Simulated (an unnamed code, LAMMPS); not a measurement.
# Charge trapping in glassy 40SiO2-28Al2O3-16Li2O-16SrO (mol %) (85 atoms)

Does an extra electron or hole in glassy 40SiO2-28Al2O3-16Li2O-16SrO (mol %) (85 atoms) stay spread out, or do the atoms trap it?

Main program and level: unnamed code; Kohn-Sham DFT, PBE, PAW (set soft_2), plane waves.

### 1. The structure

The cell holds 85 atoms: 10 Si, 14 Al, 8 Li, 4 Sr and 49 O. Cell: a = 10.327 Å, b = 10.327 Å, c = 10.327 Å, α = 90.0°, β = 90.0°, γ = 90.0°. 85 atoms (10 Si, 14 Al, 8 Li, 4 Sr, 49 O) placed at random at 2.79 g/cm³, melted at 4000 K for 10 ps at fixed volume with the Morse and Coulomb pair potential with partial charges (Pedone, Malavasi, Menziani, Cormack and Segre, J. Phys. Chem. B 110, 11780 (2006)). Quenched from 4000 K to 300 K at 6 K/ps and fixed volume, held 5 ps, then minimised at fixed cell.

What the set-up can't give: The quench rate of 6 K/ps is many orders above laboratory rates, so the cell is likely richer in defects and strain than a real sample. The network of bonds at the start is that of the classical potential that made the cell, and needn't be the one that DFT or experiment would give. The Brillouin zone is sampled at Γ only, in a cell whose shortest periodic width is 10 Å.

### 2. Single point at the start

The forces at the start show how far the geometry lies from a minimum of this functional.

Input file input.yaml:

```yaml
crystal:
  lattice:
    - [10.3272, 0.0, 0.0]
    - [0.0, 10.3272, 0.0]
    - [0.0, 0.0, 10.3272]
  atoms:
    - { symbol: Si, position: [0.70736, 0.32857, 0.29268] }
    - { symbol: Si, position: [0.90665, 0.5392, 0.92761] }
    - { symbol: Si, position: [0.26176, 0.30095, 0.81847] }
    - { symbol: Si, position: [0.15031, 0.505, 0.13473] }
    - { symbol: Si, position: [0.26665, 0.71498, 0.96072] }
    - { symbol: Si, position: [0.22297, 0.25417, 0.45618] }
    - { symbol: Si, position: [0.75692, 0.9853, 0.85426] }
    - { symbol: Si, position: [0.83062, 0.67546, 0.43824] }
    - { symbol: Si, position: [0.92132, 0.92191, 0.59856] }
    - { symbol: Si, position: [0.54779, 0.99168, 0.46458] }
    - { symbol: Al, position: [0.3095, 0.56739, 0.68503] }
    - { symbol: Al, position: [0.19667, 0.80628, 0.58042] }
    - { symbol: Al, position: [0.84344, 0.08849, 0.38228] }
    - { symbol: Al, position: [0.46092, 0.43346, 0.35522] }
    - { symbol: Al, position: [0.73826, 0.2764, 0.95846] }
    - { symbol: Al, position: [0.50815, 0.0993, 0.20357] }
    - { symbol: Al, position: [0.55424, 0.8374, 0.02802] }
    - { symbol: Al, position: [0.73316, 0.61796, 0.15652] }
    - { symbol: Al, position: [0.92625, 0.07817, 0.09257] }
    - { symbol: Al, position: [0.44186, 0.32805, 0.05709] }
    - { symbol: Al, position: [0.10694, 0.54116, 0.44675] }
    - { symbol: Al, position: [0.53603, 0.67234, 0.5089] }
    - { symbol: Al, position: [0.35467, 0.05802, 0.66259] }
    - { symbol: Al, position: [0.21012, 0.19458, 0.16322] }
    - { symbol: Li, position: [0.04078, 0.75666, 0.81649] }
    - { symbol: Li, position: [0.01765, 0.30399, 0.99115] }
    - { symbol: Li, position: [0.36535, 0.77183, 0.3633] }
    - { symbol: Li, position: [0.43698, 0.6116, 0.1766] }
    - { symbol: Li, position: [0.72814, 0.89577, 0.23751] }
    - { symbol: Li, position: [0.45862, 0.79276, 0.76883] }
    - { symbol: Li, position: [0.2603, 0.01557, 0.39133] }
    - { symbol: Li, position: [0.01478, 0.30739, 0.31064] }
    - { symbol: Sr, position: [0.561, 0.3025, 0.69091] }
    - { symbol: Sr, position: [0.94375, 0.38454, 0.65702] }
    - { symbol: Sr, position: [0.12384, 0.016, 0.85625] }
    - { symbol: Sr, position: [0.04632, 0.81482, 0.21831] }
    - { symbol: O, position: [0.6962, 0.63672, 0.49571] }
    - { symbol: O, position: [0.19936, 0.62794, 0.5645] }
    - { symbol: O, position: [0.4445, 0.59782, 0.38618] }
    - { symbol: O, position: [0.50882, 0.06703, 0.59579] }
    - { symbol: O, position: [0.31142, 0.89682, 0.67126] }
    - { symbol: O, position: [0.03056, 0.50885, 0.02853] }
    - { symbol: O, position: [0.72498, 0.13976, 0.84595] }
    - { symbol: O, position: [0.09505, 0.10733, 0.07895] }
    - { symbol: O, position: [0.15838, 0.3548, 0.16099] }
    - { symbol: O, position: [0.87208, 0.9808, 0.96416] }
    - { symbol: O, position: [0.17709, 0.17344, 0.32862] }
    - { symbol: O, position: [0.33354, 0.15983, 0.79573] }
    - { symbol: O, position: [0.12176, 0.56575, 0.27847] }
    - { symbol: O, position: [0.5222, 0.83946, 0.47685] }
    - { symbol: O, position: [0.46107, 0.62765, 0.65044] }
    - { symbol: O, position: [0.83083, 0.40509, 0.88875] }
    - { symbol: O, position: [0.62258, 0.22011, 0.21957] }
    - { symbol: O, position: [0.3974, 0.79685, 0.97207] }
    - { symbol: O, position: [0.69021, 0.02335, 0.41736] }
    - { symbol: O, position: [0.0573, 0.87068, 0.65852] }
    - { symbol: O, position: [0.81863, 0.62841, 0.01339] }
    - { symbol: O, position: [0.11494, 0.36798, 0.47773] }
    - { symbol: O, position: [0.1419, 0.80419, 0.97805] }
    - { symbol: O, position: [0.89284, 0.01091, 0.24115] }
    - { symbol: O, position: [0.63939, 0.89326, 0.89007] }
    - { symbol: O, position: [0.24821, 0.14293, 0.55998] }
    - { symbol: O, position: [0.94287, 0.57356, 0.46897] }
    - { symbol: O, position: [0.57435, 0.96633, 0.13371] }
    - { symbol: O, position: [0.61092, 0.37201, 0.41161] }
    - { symbol: O, position: [0.57914, 0.32176, 0.96518] }
    - { symbol: O, position: [0.19932, 0.84368, 0.41898] }
    - { symbol: O, position: [0.81666, 0.70341, 0.28312] }
    - { symbol: O, position: [0.8249, 0.94274, 0.7185] }
    - { symbol: O, position: [0.44895, 0.04399, 0.3542] }
    - { symbol: O, position: [0.26134, 0.64624, 0.82403] }
    - { symbol: O, position: [0.85512, 0.22428, 0.06657] }
    - { symbol: O, position: [0.30731, 0.40034, 0.70665] }
    - { symbol: O, position: [0.37486, 0.17436, 0.12685] }
    - { symbol: O, position: [0.3148, 0.3571, 0.94934] }
    - { symbol: O, position: [0.7361, 0.45724, 0.21269] }
    - { symbol: O, position: [0.87767, 0.81204, 0.49959] }
    - { symbol: O, position: [0.59411, 0.70388, 0.12586] }
    - { symbol: O, position: [0.93411, 0.05444, 0.52019] }
    - { symbol: O, position: [0.44506, 0.42385, 0.19011] }
    - { symbol: O, position: [0.25649, 0.60745, 0.07791] }
    - { symbol: O, position: [0.34904, 0.3347, 0.42521] }
    - { symbol: O, position: [0.83384, 0.2569, 0.35357] }
    - { symbol: O, position: [0.95915, 0.59375, 0.79736] }
    - { symbol: O, position: [0.11062, 0.27568, 0.82052] }
kpoints:
  mp_grid: { grid: [1, 1, 1] }
hamiltonian:
  xc: pbe
scf:
  occupations: { method: fixed }
output:
  forces: true
```

On the command line:

```sh
> dft run input.yaml --threads 4 --pin off --max-ram 8192MiB --backend cpu --events-out ev --progress --plain --runs-dir out
```

Numbers of over 12 decimals in the logs are rounded to 6 here.

Log:

```text
[...]
Pseudopotentials: kind: paw
Pseudopotential: Si, paw, valence charge 4, recommended cutoff 420 eV (normal), Si.paw
Pseudopotential: Al, paw, valence charge 3, recommended cutoff 420 eV (normal), Al.paw
Pseudopotential: Li, paw, valence charge 3, recommended cutoff 420 eV (normal), Li.paw
Pseudopotential: Sr, paw, valence charge 10, recommended cutoff 420 eV (normal), Sr.paw
Pseudopotential: O, paw, valence charge 6, recommended cutoff 420 eV (normal), O.paw
[... 5 lines on functional and potentials left out ...]
Crystal: 85 atoms, lattice volume = 1101.407 Å³
Basis set: ecut = 420 eV, 21559 PW (Γ), exchange–correlation on 144×144×144 points (8 copies of the dense FFT grid, shifted against one another)
Bands: 305, of which v1, the nominal top of the filled ones, is band 220 counted from 1 (219 counted from 0)
Symmetry: 1 space group operations
Space group: P1 (ITA 1), of the structure as read, at distance tolerance 1.0e-4 Å
k-points: 1
[... 11 lines on functional and potentials left out ...]
Initial density: superposition of atomic densities (neutral atoms: chi_scale 0, normalization atom), corrected by the library's trained network
Initial wavefunctions: pseudopotential atomic-orbital guess
[...]
SCF iter   1: F=—  HF=-57612.134461 eV  |F-HF|=—  |Δ(HF+E_count)|=         —  Δρ=1.85e-3  dr2=5.97e-2  ethr=1.77e-3  ⟨swp⟩=6.0  Hψ=1060  notcnv=0  defer=83
preconditioner: auto → Resta (q_TF=auto, 2.341 Å⁻¹)  ε∞=3.1  [insulator: Δε(μ)=3.162 eV  Ē_g=15.682 eV  n_scr=250 (ndim 8)  ℏωp=22.8 eV  f_vac=0.101  ε∞_Penn≈3.1]
SCF iter   2: F=—  HF=-57612.145958 eV  |F-HF|=—  |Δ(HF+E_count)|=   1.15e-2  Δρ=9.99e-4  dr2=1.43e-2  ethr=1.36e-5  ⟨swp⟩=3.0  Hψ=463  notcnv=0  defer=83
SCF iter   3: F=—  HF=-57612.148273 eV  |F-HF|=—  |Δ(HF+E_count)|=   2.31e-3  Δρ=4.63e-4  dr2=4.05e-3  ethr=3.25e-6  ⟨swp⟩=3.0  Hψ=382  notcnv=0  defer=64
automatic band count: iteration 3 solves 286 bands in place of 305: the levels show a gap, and the empty bands left out lie too high to hold charge; the band table lists the bands solved (type scf.n_extra_bands for more)
SCF iter   4: F=—  HF=-57612.148289 eV  |F-HF|=—  |Δ(HF+E_count)|=   1.56e-5  Δρ=1.49e-4  dr2=2.89e-4  ethr=9.20e-7  ⟨swp⟩=3.0  Hψ=388  notcnv=0  defer=64
SCF iter   5: F=—  HF=-57612.148291 eV  |F-HF|=—  |Δ(HF+E_count)|=   2.34e-6  Δρ=9.07e-5  dr2=8.43e-5  ethr=6.57e-8  ⟨swp⟩=2.0  Hψ=392  notcnv=0  defer=64
SCF iter   6: F=—  HF=-57612.149028 eV  |F-HF|=—  |Δ(HF+E_count)|=   7.37e-4  Δρ=3.25e-5  dr2=1.09e-5  ethr=1.92e-8  ⟨swp⟩=2.0  Hψ=501  notcnv=0  defer=64
SCF iter   7: F=—  HF=-57612.149030 eV  |F-HF|=—  |Δ(HF+E_count)|=   2.86e-6  Δρ=1.05e-5  dr2=1.53e-6  ethr=2.47e-9  ⟨swp⟩=2.0  Hψ=381  notcnv=0  defer=64
SCF iter   8: F=—  HF=-57612.149032 eV  |F-HF|=—  |Δ(HF+E_count)|=   1.61e-6  Δρ=9.01e-6  dr2=7.21e-7  ethr=3.47e-10  ⟨swp⟩=2.0  Hψ=432  notcnv=0  defer=64
SCF iter   9: F=-57612.149032 eV  HF=-57612.149032 eV  |F-HF|=3.87e-8  |Δ(HF+E_count)|=   1.71e-8  Δρ=1.61e-6  dr2=3.62e-8  ethr=2.27e-11  ⟨swp⟩=3.0  Hψ=989  notcnv=0
SCF 1 converged in 9 iterations: F = -57612.149032 eV  dr2 = 3.62e-8
[...]
SCF converged after 9 iterations
Free energy (F): -57612.149032 eV
Harris-Foulkes:  -57612.149032 eV  (|F-HF|=3.87e-8)
Internal energy: -57612.149032 eV  (E = F + TS)
E sigma→0 (E₀):  -57612.149032 eV
Fermi energy:    4.140801 eV
--- Per-component energies (eV) ---
[...]
Σ components = -57612.149032   (vs F -57612.149032, Δ=0.00e0)
--- Forces (eV/Å), atoms counted from 1 ---
  atom   1  Si    -1.52498646     0.09113110     0.11136261
  atom   2  Si     0.19943418    -0.40799962     0.99145565
  atom   3  Si     0.01317695    -0.08674261    -0.11912496
  atom   4  Si    -1.21983036     0.54706635    -0.64793858
[...]
atom  85  O     -2.33859187    -0.49817150    -0.23120777
  max |Σ_I F_I| component: 2.42e-4 eV/Å
```

Wall time 15 s (4 threads of Arm Neoverse N1, shared host); peak memory 1.2 GiB.

Reading the cycles: dr2 is the Hartree energy of the density residual (eV), the measure of convergence; HF is the Harris–Foulkes estimate of the energy, which meets the free energy F at convergence.

The r.m.s. force at the start is 0.70 eV/Å.

### 3. Relaxation

With the cell held, the atoms are moved downhill towards a nearby minimum.

Input file input.yaml:

```yaml
crystal:
  lattice:
    - [10.3272, 0.0, 0.0]
    - [0.0, 10.3272, 0.0]
    - [0.0, 0.0, 10.3272]
  atoms:
    [... the 85 atom lines of step 2 ...]
kpoints:
  mp_grid: { grid: [1, 1, 1] }
hamiltonian:
  xc: pbe
scf:
  occupations: { method: fixed }
output:
  forces: true
relax:
  f_tol: 0.05
  max_steps: 120
```

Log:

```text
[...]
Crystal: 85 atoms, lattice volume = 1101.407 Å³
Basis set: ecut = 420 eV, 21559 PW (Γ), exchange–correlation on 144×144×144 points (8 copies of the dense FFT grid, shifted against one another)
Bands: 305, of which v1, the nominal top of the filled ones, is band 220 counted from 1 (219 counted from 0)
Symmetry: 1 space group operations
[...]
k-points: 1
[...]
SCF iter   1: F=—  HF=-57612.134461 eV  |F-HF|=—  |Δ(HF+E_count)|=         —  Δρ=1.85e-3  dr2=5.97e-2  ethr=1.77e-3  ⟨swp⟩=6.0  Hψ=1060  notcnv=0  defer=83
[...]
SCF iter   6: F=-57612.149027 eV  HF=-57612.149028 eV  |F-HF|=4.72e-7  |Δ(HF+E_count)|=   1.00e-5  Δρ=3.17e-5  dr2=1.06e-5  ethr=1.42e-8  ⟨swp⟩=4.0  Hψ=885  notcnv=0
SCF 1 converged in 6 iterations: F = -57612.149027 eV  dr2 = 1.06e-5
[...]
relax step   1: F+E_penalty+E_count = -57612.14902717 eV  Δ(F+E_penalty+E_count) = +0.000e0 eV  max|allowed force component| = 2.338e0 eV/Å  Δτ_max = 0.0000 Å  (6 SCF iters, dr2 threshold 6.25e-5 eV, accepted)
[... from here on, the SCF cycles and remarks between the steps are left out ...]
relax step   2: F+E_penalty+E_count = -57614.01501395 eV  Δ(F+E_penalty+E_count) = -1.866e0 eV  max|allowed force component| = 1.132e0 eV/Å  Δτ_max = 0.1949 Å  (6 SCF iters, dr2 threshold 1.00e-4 eV, accepted)
relax step   3: F+E_penalty+E_count = -57615.01879959 eV  Δ(F+E_penalty+E_count) = -1.004e0 eV  max|allowed force component| = 8.642e-1 eV/Å  Δτ_max = 0.1305 Å  (6 SCF iters, dr2 threshold 8.00e-5 eV, accepted)
relax step   4: F+E_penalty+E_count = -57615.28324532 eV  Δ(F+E_penalty+E_count) = -2.644e-1 eV  max|allowed force component| = 3.469e-1 eV/Å  Δτ_max = 0.2000 Å  (6 SCF iters, dr2 threshold 1.00e-4 eV, accepted)
relax step   5: F+E_penalty+E_count = -57615.38409719 eV  Δ(F+E_penalty+E_count) = -1.009e-1 eV  max|allowed force component| = 3.751e-1 eV/Å  Δτ_max = 0.1258 Å  (6 SCF iters, dr2 threshold 1.94e-5 eV, accepted)
relax step   6: F+E_penalty+E_count = -57615.29729780 eV  Δ(F+E_penalty+E_count) = +8.680e-2 eV  max|allowed force component| = 4.830e-1 eV/Å  Δτ_max = 0.2000 Å  (7 SCF iters, dr2 threshold 2.27e-5 eV, rejected (line search))
relax step   7: F+E_penalty+E_count = -57615.45056324 eV  Δ(F+E_penalty+E_count) = -6.647e-2 eV  max|allowed force component| = 1.247e-1 eV/Å  Δτ_max = 0.0813 Å  (10 SCF iters, accepted)
relax step   8: F+E_penalty+E_count = -57615.45794667 eV  Δ(F+E_penalty+E_count) = -7.383e-3 eV  max|allowed force component| = 1.041e-1 eV/Å  Δτ_max = 0.1000 Å  (9 SCF iters, accepted)
relax step   9: F+E_penalty+E_count = -57615.47035370 eV  Δ(F+E_penalty+E_count) = -1.241e-2 eV  max|allowed force component| = 7.214e-2 eV/Å  Δτ_max = 0.0402 Å  (8 SCF iters, accepted)
relax step  10: F+E_penalty+E_count = -57615.46682865 eV  Δ(F+E_penalty+E_count) = +3.525e-3 eV  max|allowed force component| = 1.762e-1 eV/Å  Δτ_max = 0.0874 Å  (9 SCF iters, rejected (line search))
relax step  11: F+E_penalty+E_count = -57615.47497109 eV  Δ(F+E_penalty+E_count) = -4.617e-3 eV  max|allowed force component| = 6.513e-2 eV/Å  Δτ_max = 0.0429 Å  (8 SCF iters, accepted)
relax step  12: F+E_penalty+E_count = -57615.47620662 eV  Δ(F+E_penalty+E_count) = -1.236e-3 eV  max|allowed force component| = 2.954e-2 eV/Å  Δτ_max = 0.0235 Å  (7 SCF iters, accepted)
SCF converged after 7 iterations
Free energy (F): -57615.476207 eV
[...]
Internal energy: -57615.476207 eV  (E = F + TS)
E sigma→0 (E₀):  -57615.476207 eV
Fermi energy:    3.738545 eV
[...]
--- Forces (eV/Å), atoms counted from 1 ---
  atom   1  Si    -0.00732944    -0.00176827    -0.00742629
  atom   2  Si    -0.00725882     0.00491843    -0.02954157
  atom   3  Si     0.00399689    -0.00833408    -0.01938762
  atom   4  Si    -0.02469436    -0.00904138     0.00558524
  atom   5  Si    -0.00738441    -0.00989417     0.02128650
  atom   6  Si    -0.00516888     0.00553147     0.01105922
  atom   7  Si    -0.00930935    -0.00341143    -0.00661225
  atom   8  Si    -0.00342674     0.00174705    -0.00164090
  atom   9  Si     0.00490403     0.00447470    -0.00060624
  atom  10  Si    -0.01062720    -0.00904324    -0.01250143
  atom  11  Al    -0.00244803    -0.01597049    -0.00924010
  atom  12  Al    -0.00211375    -0.00567829    -0.00159356
  atom  13  Al    -0.01324300     0.00166066    -0.00190204
  atom  14  Al    -0.00973374     0.00177175    -0.00329053
[...]
atom  84  O      0.01074633     0.01237146     0.00153890
  atom  85  O      0.00178000    -0.00271429    -0.00162482
  max |Σ_I F_I| component: 4.99e-5 eV/Å
--- Relaxed structure (12 steps of the walk, 10 accepted, 0 SCFs on fresh bases) ---
  F+E_penalty+E_count = -57615.47620662 eV   max|allowed force component| = 2.954e-2 eV/Å
  atoms:
    - { symbol: Si, position: [0.705665, 0.325021, 0.297866] }
    - { symbol: Si, position: [0.902921, 0.542359, 0.921006] }
    - { symbol: Si, position: [0.255816, 0.298683, 0.823329] }
    - { symbol: Si, position: [0.144775, 0.511305, 0.129385] }
[...]
- { symbol: O, position: [0.101044, 0.271127, 0.816182] }
```

It took 2.4 min on 4 threads; peak memory 1.2 GiB.

The relaxation converged after 12 steps, 3.33 eV below its start, with a largest force component of 0.030 eV/Å.

(Part 1 of 4 ends here.)

[Logs are printed without paths, hosts, clocks, repeated set-up lines and the standing remarks that a program may print on its own settings, such as how far it seeks lower states.]

[Hosts, paths, dates, database ids (printed as entryN), source tags and the programs' standing remarks are cut or masked in the printed files.]
